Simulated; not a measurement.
# How AlP absorbs and reflects light

Aim: the dielectric function of AlP, and the optical constants that follow from it. The cell comes from an older database entry, whose edges can differ from later determinations, mostly by under a per cent.

Method: DFT, PBE, plane-wave PAW, default files, scalar-relativistic, independent-particle optical response without local fields.

The database entry behind the starting cell differs from later determinations by our own check (0.1 to 0.3 % short, probably kX units), so it need not match the best structure at ambient conditions.

## Step 1: The starting structure

It takes space group F-43m (No. 216, cubic). The conventional cell has a = 5.451 Å, b = 5.451 Å, c = 5.451 Å, α = 90.00°, β = 90.00°, γ = 90.00°. Nearest to P lie 4 Al at 2.36 Å. Nearest to Al lie 4 P at 2.36 Å. Farther neighbours are not listed.

Structure file:

```cif
data_structure
_symmetry_space_group_name_H-M 'F-43m'
_symmetry_Int_Tables_number 216
_cell_length_a 5.4510
_cell_length_b 5.4510
_cell_length_c 5.4510
_cell_angle_alpha 90.000
_cell_angle_beta 90.000
_cell_angle_gamma 90.000
_cell_volume 161.97
loop_
_atom_site_label
_atom_site_type_symbol
_atom_site_symmetry_multiplicity
_atom_site_Wyckoff_symbol
_atom_site_fract_x
_atom_site_fract_y
_atom_site_fract_z
_atom_site_occupancy
P1 P 4 c 0.25000 0.25000 0.25000 1
Al1 Al 4 a 0.00000 0.00000 0.00000 1
```

## Step 2: Ground state and bands

First the ground state: is it a metal or has it a gap?

This step: DFT, PBE, plane-wave PAW, default files, scalar-relativistic, ground state.

input.yaml

```yaml
crystal:
  lattice:
    - [0.0, 2.7255, 2.7255]
    - [2.7255, 0.0, 2.7255]
    - [2.7255, 2.7255, 0.0]
  atoms:
    - { symbol: P, position: [0.75, 0.75, 0.75] }
    - { symbol: Al, position: [0.0, 0.0, 0.0] }
kpoints:
  mp_grid: { grid: [8, 8, 8] }
  band_path:
    path:
      - [[0.0, 0.0, 0.0], [0.5, 0.0, 0.5], [0.5, 0.25, 0.75], [0.375, 0.375, 0.75], [0.0, 0.0, 0.0], [0.5, 0.5, 0.5], [0.625, 0.25, 0.625], [0.5, 0.25, 0.75], [0.5, 0.5, 0.5], [0.375, 0.375, 0.75]]
      - [[0.625, 0.25, 0.625], [0.5, 0.0, 0.5]]
    npoints: 5
scf:
  occupations: { method: fermi_dirac, width: 0.05 }
  n_extra_bands: 6
hamiltonian:
  xc: pbe
  pseudopotentials: { kind: paw }
output:
  forces: true
  stress: true
  populations: true
  write_bands: true
```

The run is started by

```sh
dft run input.yaml --threads 4 --pin off --max-ram 8192MiB --backend cpu --events-out ev --progress --plain --runs-dir out
```

Numbers of over 12 decimals in the logs are rounded to 6 here.

Log:

```text
scf.n_extra_bands = 6 over 4 filled bands (N_el = 8.0): the run solves 10 bands
Engine: dft, aarch64-unknown-linux-gnu
Pseudopotentials: kind: paw
Pseudopotential: P, paw, valence charge 5, recommended cutoff 420 eV (normal), P.paw
Pseudopotential: Al, paw, valence charge 3, recommended cutoff 420 eV (normal), Al.paw
Functional definition: PBE
  parameter kappa = 0.804
  parameter beta = 0.066725
  exchange = pbe_x(kappa = kappa, mu = beta*pi^2/3)
  correlation = pbe_c(beta = beta)
Crystal: 2 atoms, lattice volume = 40.492 Å³
Basis set: ecut = 420 eV, 749 PW (Γ), exchange–correlation on 54×54×54 points (8 copies of the dense FFT grid, shifted against one another)
Bands: 10, of which v1, the nominal top of the filled ones, is band 4 counted from 1 (3 counted from 0)
Symmetry: 24 space group operations
Space group: F-43m (ITA 216), of the structure as read, at distance tolerance 3.4e-5 Å
k-points: 29 of 512 (time reversal used)
Non-local potential: P, projectors of the file, l = 0: 2, l = 1: 2, l = 2: 2
Non-local potential: Al, projectors of the file, l = 0: 2, l = 1: 2, l = 2: 1
PAW form: soft (Blöchl's): semilocal exchange-correlation on the pseudo side does not see the compensation charge
PAW one-centre angular grid: P, 110 points (default); XC on 64 Gauss nodes
PAW one-centre angular grid: Al, 110 points (default); XC on 64 Gauss nodes
Initial density: superposition of atomic densities (neutral atoms: chi_scale 0, normalization atom), corrected by the library's trained network
Initial wavefunctions: pseudopotential atomic-orbital guess
Functional: x = pbe(κ = 0.804, μ = 0.219515), c = pbe(β = 0.066725)
SCF iter   1: F=—  HF=-1294.432678 eV  |F-HF|=—  |Δ(HF+E_count)|=         —  Δρ=1.22e-3  dr2=9.61e-4  ethr=1.77e-3  ⟨swp⟩=6.2  Hψ=2436  notcnv=0  defer=5
preconditioner: auto → none  [insulator: Δε(μ)=1.557 eV  Ē_g=11.518 eV  σ=0.050 eV  W_gap=1.00  n_scr=8 (ndim 8)  ℏωp=16.5 eV  f_vac=0.000  D(μ)=0.00/eV (n_scr^D=0)  ε∞_Penn≈3.1]
SCF iter   2: F=—  HF=-1294.432577 eV  |F-HF|=—  |Δ(HF+E_count)|=   1.02e-4  Δρ=3.65e-4  dr2=4.22e-5  ethr=1.20e-5  ⟨swp⟩=2.0  Hψ=654  notcnv=0  defer=14
SCF iter   3: F=—  HF=-1294.432639 eV  |F-HF|=—  |Δ(HF+E_count)|=   6.24e-5  Δρ=1.49e-4  dr2=5.45e-6  ethr=5.27e-7  ⟨swp⟩=2.3  Hψ=357  notcnv=0  defer=14
SCF iter   4: F=—  HF=-1294.432649 eV  |F-HF|=—  |Δ(HF+E_count)|=   9.51e-6  Δρ=3.08e-5  dr2=6.16e-7  ethr=6.81e-8  ⟨swp⟩=2.2  Hψ=353  notcnv=0  defer=14
iter 5 did not close the SCF: its close was put off for the readings that it lacked (scf_convergence_deferred on its scf_iter line)
SCF iter   5: F=-1294.432648 eV  HF=-1294.432648 eV  |F-HF|=6.82e-9  |Δ(HF+E_count)|=   2.28e-7  Δρ=5.82e-6  dr2=1.60e-8  ethr=7.70e-9  ⟨swp⟩=2.7  Hψ=361  notcnv=0  defer=14
SCF iter   6: F=-1294.432648 eV  HF=-1294.432648 eV  |F-HF|=1.55e-9  |Δ(HF+E_count)|=  6.07e-11  Δρ=2.02e-6  dr2=2.36e-9  ethr=2.00e-10  ⟨swp⟩=7.2  Hψ=1753  notcnv=0
SCF 1 converged in 6 iterations: F = -1294.432648 eV  dr2 = 2.36e-9
  greatest PAW one-centre occupation: 0.781 electrons in one spin orbital (limit 2), on the P atom at site 0 (counted from 0), in its partial waves of l = 0
NSCF: frozen V_eff on 52 k-points
SCF converged after 6 iterations
Free energy (F): -1294.432648 eV
Harris-Foulkes:  -1294.432648 eV  (|F-HF|=1.55e-9)
Internal energy: -1294.432648 eV  (E = F + TS)
E sigma→0 (E₀):  -1294.432648 eV
Fermi energy:    5.888544 eV
--- Per-component energies (eV) ---
  E_band       = 5.127004
  E_kinetic    = 94.104427
  E_local      = -81.848530  (includes V_loc(G=0)·N_el)
  E_nonlocal   = 44.715077
  E_hartree    = 24.890892
  E_xc         = -101.670210
  E_vxc        = -90.229226  (∫ρ·V_xc dr)
  E_paw        = -1036.950392  (= ΣΔE_a)
  E_vpaw       = -11.396282  (= ΣTr[D̂ρ^β])
  E_aug_tail   = 0.000001  (compensation charges beyond the density's cutoff)
  E_ewald      = -237.673915
  E_smearing   = -0.000000  (= −TS)
  E_closure    = -0.000000  (closes the sum)
  Σ components = -1294.432648   (vs F -1294.432648, Δ=0.00e0)
--- Forces (eV/Å), atoms counted from 1 ---
  atom   1  P      0.00000000    -0.00000000     0.00000000
  atom   2  Al    -0.00000000     0.00000000    -0.00000000
  max |Σ_I F_I| component: 5.55e-17 eV/Å
--- Stress (GPa, compression-positive) ---
        2.742437       0.000000      -0.000000
       -0.000000       2.742437       0.000000
       -0.000000       0.000000       2.742437
  P = ⅓ Tr σ = 2.7424 GPa (27.424 kbar)
--- Band table (eV; the first three rows and the last of 29) ---
  k-point 0: bands = ["-6.4356", "5.0926", "5.0926", "5.0926", "8.4427", "9.6630", "9.6630", "9.6630", "13.8902", "13.8902"]
  k-point 1: bands = ["-6.2623", "3.8700", "4.9442", "4.9442", "8.8386", "9.9465", "9.9465", "10.2070", "13.4092", "13.4092"]
  k-point 2: bands = ["-5.7746", "1.9138", "4.6496", "4.6496", "8.4444", "10.2485", "10.2485", "12.0605", "13.3949", "13.3949"]
  k-point 28: bands = ["-4.0281", "0.1666", "1.9069", "2.2687", "9.4127", "11.0563", "11.2315", "11.4896", "16.4014", "17.0069"]
--- Löwdin populations: 2 sites ---
  site symbol       q [e]
     0      P      5.3402
     1     Al      2.5999
  spilling = 0.007488 (of n_electrons = 8.000000)
```

The job ended after 0.77 s (4 threads of Arm Neoverse V1, shared host; peak memory 0.29 GiB; 2.6 s of CPU time).

This step gave:

| Property | Result |
| --- | --- |
| free energy | -1294.4326 eV |
| Fermi energy | 5.889 eV |
| gap by band count | 1.572 eV |
| electrons | 8 |
| symmetry operations | 24 |
| pressure | 2.742 GPa |
| volume | 40.49 Å³ |
| gap on the path | 1.572 eV |
| least direct gap on the path | 3.350 eV |

There is a gap, 1.57 eV on the path, so no carriers' term is needed. The cell is left with a pressure of 2.7 GPa, as it stands unrelaxed at this level.

The electronic bands at the labelled points (eV, zero at the Fermi level; v1 is the highest filled band, c1 the lowest empty one):

```tsv
point	v4	v3	v2	v1	c1	c2	c3	c4
Γ	-12.32	-0.80	-0.80	-0.80	2.55	3.77	3.77	3.77
0.60 of the way	-11.08	-4.38	-2.37	-2.37	1.67	2.72	7.11	7.11
X	-9.97	-6.12	-2.90	-2.90	0.78	1.67	10.31	10.31
0.60 of the way	-9.93	-5.89	-3.62	-3.41	2.25	3.22	7.26	7.62
W	-9.92	-5.72	-3.98	-3.62	3.52	5.17	5.34	5.60
0.60 of the way	-9.97	-5.79	-4.17	-2.91	2.24	4.39	6.74	7.12
K	-10.00	-5.83	-4.23	-2.53	1.64	4.32	7.68	7.96
0.60 of the way	-11.68	-3.51	-2.17	-1.03	3.56	4.11	4.39	5.37
Γ	-12.32	-0.80	-0.80	-0.80	2.55	3.77	3.77	3.77
0.60 of the way	-11.40	-4.70	-1.35	-1.35	2.38	4.32	4.32	6.84
L	-10.63	-6.34	-1.56	-1.56	2.04	4.02	4.02	7.49
0.60 of the way	-10.30	-5.96	-3.58	-2.11	2.32	5.01	5.70	6.74
U	-10.00	-5.83	-4.23	-2.53	1.64	4.32	7.68	7.96
0.40 of the way	-9.97	-5.79	-4.17	-2.91	2.24	4.39	6.74	7.12
W	-9.92	-5.72	-3.98	-3.62	3.52	5.17	5.34	5.60
0.40 of the way	-10.21	-5.86	-3.76	-2.58	3.21	3.99	6.38	6.82
L	-10.63	-6.34	-1.56	-1.56	2.04	4.02	4.02	7.49
0.60 of the way	-10.30	-5.96	-3.58	-2.11	2.32	5.01	5.70	6.74
K	-10.00	-5.83	-4.23	-2.53	1.64	4.32	7.68	7.96
jump to U	-10.00	-5.83	-4.23	-2.53	1.64	4.32	7.68	7.96
0.40 of the way	-9.96	-5.99	-3.66	-2.77	1.25	2.73	8.87	9.21
X	-9.97	-6.12	-2.90	-2.90	0.78	1.67	10.31	10.31
```

The electronic bands as a text plot (rows in eV, shown from -8.8 to 6.8 only):

```
    6.5 |   +        + +  ++++++             ++ +  ++      ++
    5.8 |   +         +   ++++               +   +++       +
    5.2 |                   ++++     +       ++   +  ++    ++
    4.5 | ++          ++++    +++    +++   ++  +++ +   + ++  +
    3.9 |+  +        +        +++++++   +++++       +++++++
    3.2 | ++        +++     ++  +  ++            ++++++       +
    2.6 |+  +++    ++  +  ++     ++  +++   +++  +      + +++
    1.9 |    ++++++     ++              +++   ++        +   ++ ++
    1.3 |      ++ ++                                          ++
    0.6 |        +                                              +
    0.0 |
   -0.7 |*                      *****
   -1.3 | **                *****  *********            **
   -2.0 |   *             **  ***          ***       *** ***
   -2.6 |    *****      **                  * ***   *     * *****
   -3.3 |   *     ******    ****     *       *   * * **    *   **
   -3.9 |           ********                  *******       ***
   -4.6 |    **             **        **
   -5.2 |
   -5.9 |      *************            *   ***********   *******
   -6.5 |                                ***           ***
   -7.2 |
   -7.8 |
   -8.5 |
         Γ       X    W  K        Γ      L     U  W     L   K|U X
```

## Step 3: Spectrum

With the density converged, the vertical transitions are summed over the zone.

This step: DFT, PBE, plane-wave PAW, default files, scalar-relativistic, independent-particle optical response without local fields.

input.yaml, the sections that differ from step 2:

```yaml
kpoints:
  mp_grid: { grid: [8, 8, 8] }
scf:
  occupations: { method: fixed }
output:
  optics:
    e_range: [0, 14]
    de: 0.05
    sigma: 0.1
    nscf_kmesh: { grid: [8, 8, 8] }
    bands: { spectra_wanted_up_to: 14 }
# crystal, hamiltonian: as in step 2
```

Log:

```text
[...]
Crystal: 2 atoms, lattice volume = 40.492 Å³
Basis set: ecut = 420 eV, 749 PW (Γ)
Bands: 8, of which v1, the nominal top of the filled ones, is band 4 counted from 1 (3 counted from 0)
[... 1 set-up line as in the run before ...]
[...]
k-points: 29 of 512 (time reversal used)
[...]
SCF iter   1: F=—  HF=-1294.432798 eV  |F-HF|=—  |Δ(HF+E_count)|=         —  Δρ=1.21e-3  dr2=9.68e-4  ethr=1.77e-3  ⟨swp⟩=5.3  Hψ=1696  notcnv=0  defer=51
[...]
SCF iter   8: F=-1294.432644 eV  HF=-1294.432644 eV  |F-HF|=0.00e0  |Δ(HF+E_count)|=  5.68e-12  Δρ=3.40e-8  dr2=4.75e-13  ethr=1.00e-12  ⟨swp⟩=6.1  Hψ=1366  notcnv=0
SCF 1 converged in 8 iterations: F = -1294.432644 eV  dr2 = 4.75e-13
[...]
NSCF: frozen V_eff on 29 k-points
output.optics: what the bands over the 17 summed would add to eps1, eps2 and the energy-loss function is held between a lower and an upper bound (8 Lanczos steps). eps1, eps2 and their loss function (loss_summed_bands) are given on every row as the summed bands alone make them. Along an axis, on a row where the two bounds hold the loss function to about 1 % of the greater of itself and 0.5 % of |1/eps|, its cell (loss_completed) is given, with the completed eps1 and eps2 that it is formed of (a cell that is left empty reads nan in the table and null in the record). The two bounds hold it so along every axis on all 281 rows up to 14.000 eV. [rest of the remark cut]
SCF converged after 8 iterations
Free energy (F): -1294.432644 eV
[...]
Internal energy: -1294.432644 eV  (E = F + TS)
E sigma→0 (E₀):  -1294.432644 eV
Fermi energy:    5.092604 eV
[...]
--- Band table (eV; the first three rows and the last of 29) ---
[...]
```

Run time: 2.6 s. Hardware: 4 threads; peak memory 0.41 GiB.

Read-outs, printed or worked out from the files:

* electronic dielectric constant ε∞, mean over x, y and z (by symmetry where fewer were run): 8.702
* absorption onset, first axis (α over 10⁴ cm⁻¹, or the direct gap if that lies higher): 3.413 eV
* main peak of Im epsilon, first axis: 4.537 eV
* photocurrent from vertical transitions in a film 500 nm thick on a perfect mirror (two passes), AM1.5G, no front reflection, all carriers collected: 0.6005 mA/cm²
* least direct gap on the mesh: 3.350 eV
* bands summed: 17
* spectra valid up to: 18.44 eV
* program's estimate of the k-sum error in Im epsilon: 0.2 %
* electrons in the f-sum: 6.976

The Im ε, any direction has structure finer than the step of the table below, so its rows give means over 0.5 eV, whole bins alone (the curve runs from 0 to 14 eV). Peaks (eV: height): 4.55: 40.3, 5.55: 18.9.

The Im ε, any direction by photon energy; means over each step:

```tsv
photon energy (eV)	Im ε, any direction
3.0	9.1e-4
3.5	1.97
4.0	16.9
4.5	33.8
5.0	16.8
5.5	15.4
6.0	10.2
6.5	7.13
7.0	5.17
7.5	3.92
8.0	3.15
8.5	2.43
9.0	2.06
9.5	1.52
10.0	1.25
10.5	1.000
11.0	0.732
11.5	0.557
12.0	0.515
12.5	0.450
13.0	0.358
13.5	0.300
```

Re ε, any direction against photon energy:

```tsv
photon energy (eV)	Re ε, any direction
0.0	8.70
0.5	8.78
1.0	9.04
1.5	9.52
2.0	10.3
2.5	11.6
3.0	14.1
3.5	21.0
4.0	25.3
4.5	10.3
5.0	-6.58
5.5	-1.24
6.0	-7.42
6.5	-6.26
7.0	-5.30
7.5	-4.49
8.0	-4.03
8.5	-3.30
9.0	-3.10
9.5	-2.59
10.0	-2.22
10.5	-1.97
11.0	-1.67
11.5	-1.34
12.0	-1.09
12.5	-0.903
13.0	-0.767
13.5	-0.603
14.0	-0.451
```

Loss function −Im 1/ε at q → 0, any direction against energy loss; read off at these points:

```tsv
energy loss (eV)	loss function −Im 1/ε at q → 0, any direction
3.0	0
3.5	0.00138
4.0	0.0182
4.5	0.0237
5.0	0.0541
5.5	0.0544
6.0	0.0648
6.5	0.0792
7.0	0.0942
7.5	0.110
8.0	0.120
8.5	0.143
9.0	0.149
9.5	0.168
10.0	0.193
10.5	0.206
11.0	0.219
11.5	0.262
12.0	0.357
12.5	0.443
13.0	0.494
13.5	0.664
14.0	0.955
```

The reflectivity at normal incidence, any direction by photon energy; read off at these points:

```tsv
photon energy (eV)	reflectivity at normal incidence, any direction (%)
0.00	24.4
0.50	24.5
1.00	25.1
1.50	26.1
2.00	27.6
2.50	29.9
3.00	33.6
3.50	41.2
4.00	49.6
4.50	61.1
4.70	65.3
5.00	59.6
5.50	53.6
5.80	62.3
6.00	61.9
6.50	61.1
7.00	60.8
7.50	60.7
8.00	61.3
8.50	60.9
9.00	61.6
9.50	63.1
10.00	62.7
10.50	64.4
11.00	67.3
11.35	68.5
11.50	68.1
12.00	63.9
12.50	62.6
13.00	64.9
13.50	63.2
14.00	60.9
```

Values under 1 per cm are given as 1. Table of absorption coefficient, any direction by photon energy:

```tsv
photon energy (eV)	absorption coefficient, any direction (1/cm)
0.000	1
0.500	1
1.000	1
1.500	1
2.000	1
2.500	1
3.000	1
3.500	23696
4.000	6.4e5
4.500	1.8e6
5.000	1.7e6
5.500	1.7e6
6.000	1.9e6
6.500	1.8e6
7.000	1.8e6
7.500	1.7e6
8.000	1.7e6
8.500	1.7e6
9.000	1.7e6
9.500	1.6e6
10.000	1.6e6
10.500	1.5e6
11.000	1.5e6
11.500	1.4e6
12.000	1.3e6
12.500	1.2e6
13.000	1.2e6
13.500	1.1e6
14.000	9.9e5
```

From ε follow the optical constants at some laser and lamp lines:

```tsv
wavelength (nm)	n	k	R (%)	1/α
800	3.10	0.000	26.2	over 1 mm
633	3.20	0.000	27.4	over 1 mm
532	3.33	0.000	29.0	over 1 mm
450	3.56	0.000	31.5	over 1 mm
365	4.32	0.024	38.9	1.2 µm
308	5.28	1.650	49.9	15 nm
248	2.29	3.441	59.6	5.7 nm
```

Rows near the edge hang on the gap, which this functional as a rule makes too small, and phonon-assisted absorption is left out.

A film 1 µm thick would pass 56 % of daylight and look colourless, dimmed by reflection in transmission (x = 0.319, y = 0.336).

The f-sum over the summed bands holds 7.0 of the cell's 8 electrons outside the frozen cores. Up to 14 eV the strength has a mean oscillator energy of 5.4 eV, close to the main peak.

## Step 4: Results

* gap on the path: 1.57 eV
* least direct gap on the path: 3.35 eV
* electronic dielectric constant ε∞, mean over x, y and z (by symmetry where fewer were run) (independent particles): 8.70
* absorption onset, first axis (α over 10⁴ cm⁻¹, or the direct gap if that lies higher): 3.41 eV
* main peak of Im epsilon, first axis: 4.54 eV
* photocurrent from vertical transitions in a film 500 nm thick on a perfect mirror (two passes), AM1.5G, no front reflection, all carriers collected: 0.601 mA/cm²

At this level (PBE, independent particles) AlP has ε∞ = 8.70 and n = 2.99 at 1550 nm; absorption sets in near 3.4 eV, and Im ε peaks at 4.5 eV. The gap is indirect (1.57 eV), so absorption without phonons can begin only at the direct gap of 3.35 eV. The absorption coefficient passes 10⁴ cm⁻¹ at 3.41 eV, in the ultraviolet, so the visible is passed, but for phonon-assisted absorption over the indirect gap, which is left out. Distinct maxima of Im ε, read by a parabola through the highest points, lie at 4.54 eV (40) and 5.54 eV (19). The f-sum over the summed bands holds 7.0 of the cell's 8 electrons outside the frozen cores. Up to 14 eV the strength has a mean oscillator energy of 5.4 eV, close to the main peak. A film 1 µm thick would pass 56 % of daylight and look colourless, dimmed by reflection in transmission (x = 0.319, y = 0.336). Excitons and phonon-assisted transitions are missing, and so are local fields; PBE gaps are as a rule too small, which pulls the onset down and ε∞ up. In the base run ε includes the program's bounded estimate of what the bands above those summed add.

[Logs are printed without paths, hosts, clocks, repeated set-up lines and the standing remarks that a program may print on its own settings, such as how far it seeks lower states.]

[Hosts, paths, dates, database ids (printed as entryN), source tags and the programs' standing remarks are cut or masked in the printed files.]
